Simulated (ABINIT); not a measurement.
GaN (F-43m), treated twice.

```xyz
2
Lattice="0.0000 2.2535 2.2535 2.2535 0.0000 2.2535 2.2535 2.2535 0.0000" Properties=species:S:1:pos:R:3 pbc="T T T"
Ga    0.0000    0.0000    0.0000
N     3.3803    3.3803    3.3803
```

The cell and positions are those that the Materials Project relaxed with its own functionals (PBE, PBE+U or r2SCAN), kept fixed. This is not the form that GaN usually takes at ambient conditions.

The first (ABINIT, G0W0 on LDA, norm-conserving files, 6×6×6 mesh, 123 bands, screening to 244.9 eV, Godby-Needs plasmon pole) moved the gap on the mesh from 1.75 eV to 2.93 eV.

What gap does the second give (ABINIT, evGW0 on LDA, norm-conserving files, 6×6×6 mesh, 123 bands, screening to 244.9 eV, Godby-Needs plasmon pole, carried to self-consistency)?

3.09 eV, that is +0.17 eV from the first. Updating the levels in G widens the gap a little.

The many-body steps are scalar-relativistic: spin-orbit coupling is not in them.

Measured cost of this study's runs, whether or not they are used above (ABINIT, LDA, GaN, 2 atoms, cutoff 45 Ha), all on 8 MPI ranks of Arm Neoverse V2, shared host:

| run | k-mesh | bands | screening cutoff | frequencies | runs | wall time |
| --- | --- | --- | --- | --- | --- | --- |
| SCF | 8×8×8 | – | – | – | 1 | 7.6 s |
| states at fixed density | 6×6×6 | 131 | – | – | 1 | 22 s |
| screening | 6×6×6 | 123 | 9 Ha | plasmon pole | 1 | 80 s |
| G0W0 self-energy | 6×6×6 | 123 | 9 Ha | plasmon pole | 1 | 12 s |
| evGW0 self-energy, one cycle | 6×6×6 | 123 | 9 Ha | plasmon pole | 3 | 4.2 min each |

Each time is that of one step. Some steps read the files of earlier runs, which need not all be listed here.

[Paths, hosts, dates, memory and timing lines, banners, echoed tables and standing remarks are left out of the program output.]

[Logs are printed without paths, hosts, clocks, repeated set-up lines and the standing remarks that a program may print on its own settings, such as how far it seeks lower states.]

[Runs of the session that timed out or met a known fault of the program may be left out.]

[Hosts, paths, dates, database ids (printed as entryN), source tags and the programs' standing remarks are cut or masked in the printed files.]

[G0W0 gaps are taken among the corrected bands and points alone; a level outside them can change the order at an edge.]

[Where the unnamed code stands beside ABINIT at settings called matched, ABINIT's density can come from a denser mesh and the files from another edition; pairs whose starting gaps differed by over 0.03 eV were left out, so agreement reads better than it is.]
